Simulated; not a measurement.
# ZnBr2 (model structure): convergence and level of theory in optics, part 2 of 2

Settings are changed, step by step, from a base run on ZnBr2 (model structure). The cell was made here by substitution or stacking, whether or not such a phase is known.

DFT, PBE, plane-wave PAW, default files, scalar-relativistic, independent-particle optical response without local fields.

So far. Step 4 (Scissors of 0.8 eV): The static polarisability goes from 1.40 to 1.27 Å, the least direct gap goes from 3.44 to 4.24 eV, the onset goes from 3.44 to 4.24 eV and the strongest peak goes from 9.56 to 10.4 eV, at about the same cost. Step 5 (Functional LDA): The static polarisability goes from 1.40 to 1.48 Å, the least direct gap goes from 3.44 to 3.22 eV, the onset goes from 3.44 to 3.22 eV and the strongest peak goes from 9.56 to 9.45 eV, at about the same cost.

**7. Sum at the mesh points, 12×12×1 (continued)**

The absorbance of the free sheet has structure finer than the step of the table below, so its rows give means over 0.5 eV, whole bins alone (the curve runs from 0 to 20 eV). Peaks (eV: height): base run 5.10: 13.6, 6.50: 9.20, 7.05: 10.2, 7.45: 13.7, 7.80: 12.1, 8.45: 14.2, 9.55: 20.5; sum at the mesh points, 12×12×1 5.10: 14.1, 7.45: 13.9, 7.80: 14.4, 8.45: 15.8, 8.70: 15.6, 9.20: 14.4, 9.55: 21.8.

The runs together. Absorbance of the free sheet against photon energy; means over each step:

```tsv
photon energy (eV)	base run (%)	sum at the mesh points, 12×12×1 (%)
3.0	0	0
3.5	0.838	0.764
4.0	1.56	1.62
4.5	1.37	1.41
5.0	7.19	6.12
5.5	5.40	6.64
6.0	3.85	2.94
6.5	6.50	6.72
7.0	7.96	7.76
7.5	10.4	10.5
8.0	8.34	8.50
8.5	11.6	11.3
9.0	9.24	9.30
9.5	15.1	14.8
10.0	12.1	12.7
10.5	9.81	9.09
11.0	6.27	6.94
11.5	5.92	5.53
12.0	7.73	7.84
12.5	6.30	6.21
13.0	4.79	4.68
13.5	4.72	4.84
14.0	3.67	3.68
14.5	3.94	3.96
15.0	3.74	3.74
15.5	3.48	3.37
16.0	3.30	3.27
16.5	3.63	3.57
17.0	3.48	3.66
17.5	2.94	2.93
18.0	3.24	3.17
18.5	3.26	3.31
19.0	2.91	2.79
19.5	2.99	3.10
```

The static polarisability stays at 1.40 Å and the least direct gap stays at 3.44 eV, in 62 % of the base run's time.

**8. Spin-orbit coupling**

Does spin-orbit coupling matter here? It needs spinor wave functions, so it costs several times more.

This step: DFT, PBE, plane-wave PAW, default files, with spin-orbit coupling, independent-particle optical response without local fields.

Input file input.yaml:

```yaml
crystal:
  lattice:
    - [3.9116482286, 0.0, 0.0]
    - [0.0, 3.9116482286, 0.0]
    - [0.0, 0.0, 17.96]
  atoms:
    - { symbol: Br, position: [0.5, 0.0, 0.5824948286] }
    - { symbol: Br, position: [0.0, 0.5, 0.4175051714] }
    - { symbol: Zn, position: [0.0, 0.0, 0.5] }
kpoints:
  mp_grid: { grid: [7, 7, 1] }
scf:
  occupations: { method: fixed }
hamiltonian:
  xc: pbe
  pseudopotentials: { kind: paw_fr }
magnetization:
  noncollinear: true
  spin_orbit: true
output:
  optics:
    e_range: [0, 20]
    de: 0.05
    sigma: 0.05
    nscf_kmesh: { grid: [12, 12, 1] }
    bands: { spectra_wanted_up_to: 20 }
```

Started as:

```
$ dft run input.yaml --threads 4 --pin off --max-ram 8192MiB --backend cpu --events-out ev --progress --plain --runs-dir out
```

Numbers of over 12 decimals in the logs are rounded to 6 here.

The program printed:

```text
[...]
Crystal: 3 atoms, lattice volume = 274.806 Å³
Basis set: ecut = 420 eV, 5437 PW (Γ)
Bands: 34, of which v1, the nominal top of the filled ones, is band 26 counted from 1 (25 counted from 0)
[...]
k-points: 10 of 49
[...]
SCF 1 converged in 11 iterations: F = -8888.881562 eV  dr2 = 2.61e-13
[...]
SCF converged after 11 iterations
Magnetization: |M| = 0.0000 μB,  M = (+0.0000, +0.0000, +0.0000) μB
[...]
Free energy (F): -8888.881562 eV
[...]
Fermi energy:    -3.987242 eV
[...]
(head of the table of spectra)
# eps_inf(xx yy zz) = 1.985435 1.985435 1.936737
# eps_inf_bands = all
# eps_inf_summed_bands(xx yy zz) = 1.973011 1.973011 1.924578
# eps_inf_completed(xx yy zz) = 1.985435 1.985435 1.936737
# k_sum = mesh_cells
# eps2_relative_error = 0.0015
# eps_inf_relative_error = 0.0042
# f_sum_n_eff(xx yy zz) = 16.655818 16.655818 16.723864 of n_electrons = 26.000000
# f_sum_n_eff_momentum_only(xx yy zz) = 16.032978 16.032978 16.060509
# n_bands = 177
# n_bands_set_by = photon_energy
# valid_up_to_ev = 26.960477
# evaluated_top_ev = 43.800000
# all_electron_strengths = true
# band_completion = completed
# lanczos_steps = 6
# wanted_up_to_ev = 20.000000
# change_inside_cells = 0.0003 (estimated)
```

It took 2 min on 4 threads of Intel Xeon 6975P-C (Granite Rapids), shared host; peak memory 2.8 GiB.

This step gave:

| Property | Result |
| --- | --- |
| static polarisability along x | 1.408 Å |
| onset (0.5 % absorbance, or the direct gap if higher) | 3.311 eV |
| strongest absorbance peak | 9.534 eV |
| peak absorbance | 17.39 % |
| least direct gap on the mesh | 3.296 eV |
| bands summed | 177 |
| spectra valid up to | 26.96 eV |
| program's estimate of the k-sum error in Im epsilon | 0.15 % |
| electrons in the f-sum | 16.66 |

The absorbance of the free sheet has structure finer than the step of the table below, so its rows give means over 0.5 eV, whole bins alone (the curve runs from 0 to 20 eV). Peaks (eV: height): base run 5.10: 13.6, 6.50: 9.20, 7.05: 10.2, 7.45: 13.7, 7.80: 12.1, 8.45: 14.2, 9.55: 20.5; spin-orbit coupling 5.15: 10.3, 7.55: 12.0, 8.50: 12.3, 9.55: 17.3, 12.20: 8.21.

The runs together. Table of absorbance of the free sheet by photon energy; means over each step:

```tsv
photon energy (eV)	base run (%)	spin-orbit coupling (%)
2.5	0	0
3.0	0	0.00420
3.5	0.838	0.969
4.0	1.56	1.56
4.5	1.37	1.41
5.0	7.19	7.02
5.5	5.40	5.59
6.0	3.85	4.06
6.5	6.50	6.36
7.0	7.96	8.14
7.5	10.4	10.5
8.0	8.34	8.23
8.5	11.6	11.2
9.0	9.24	9.75
9.5	15.1	14.8
10.0	12.1	12.2
10.5	9.81	9.62
11.0	6.27	6.53
11.5	5.92	6.09
12.0	7.73	7.61
12.5	6.30	6.18
13.0	4.79	4.90
13.5	4.72	4.80
14.0	3.67	3.67
14.5	3.94	3.92
15.0	3.74	3.73
15.5	3.48	3.48
16.0	3.30	3.36
16.5	3.63	3.57
17.0	3.48	3.49
17.5	2.94	2.99
18.0	3.24	3.24
18.5	3.26	3.26
19.0	2.91	2.89
19.5	2.99	3.01
```

The static polarisability goes from 1.40 to 1.41 Å, the least direct gap goes from 3.44 to 3.30 eV, the onset goes from 3.44 to 3.31 eV and the strongest peak goes from 9.56 to 9.53 eV, at 6.0 times the base run's time.

**9. Cost and result**

Missteps, static runs and runs along another axis are left out of this table.

Times are for 4 threads of Intel Xeon 6975P-C (Granite Rapids), shared host. The runs compared:

```tsv
no.	run	static polarisability along x (Å)	least direct gap on the mesh (eV)	time	memory (GiB)
1	spectrum	1.404	3.436	20 s	1.3
2	scissors of 0.8 eV	1.267	4.236	20 s	1.3
3	functional LDA	1.484	3.221	20 s	1.3
4	sum at the mesh points, 12×12×1 (k not converged)	1.404	3.436	13 s	0.98
5	spin-orbit coupling	1.408	3.296	2 min	2.8
```

**10. Summary of results**

```yaml
static_polarisability_along_x: 1.40 Å
onset_0p5_absorbance_or_the_direct_gap_if_higher: 3.44 eV
strongest_absorbance_peak: 9.56 eV
peak_absorbance: 20.7 %
```

In words: The static polarisability, missteps apart, moves most in “scissors of 0.8 eV” (-10 %) and “functional LDA” (+6 %). It changes by under 1 % in “spin-orbit coupling” and “sum at the mesh points, 12×12×1”. In the base run the highest peak of the absorbance is 20.7 % of normally incident light, at 9.56 eV (E ∥ x, up to 20 eV). Across the runs of step 9 the static polarisability along x runs from 1.27 Å (scissors of 0.8 eV) to 1.48 Å (functional LDA), while the wall time spans a factor of 9.7. Excitons and phonon-assisted transitions are missing, and so are local fields; PBE gaps are as a rule too small, which pulls the onset down and the polarisability up. In the base run ε includes the program's bounded estimate of what the bands above those summed add. In the base run the cell is 18.0 Å high, and the in-plane polarisability is (ε − 1) times that height over 4π; a run in another cell uses its own height.

[Logs are printed without paths, hosts, clocks, repeated set-up lines and the standing remarks that a program may print on its own settings, such as how far it seeks lower states.]

[Hosts, paths, dates, database ids (printed as entryN), source tags and the programs' standing remarks are cut or masked in the printed files.]
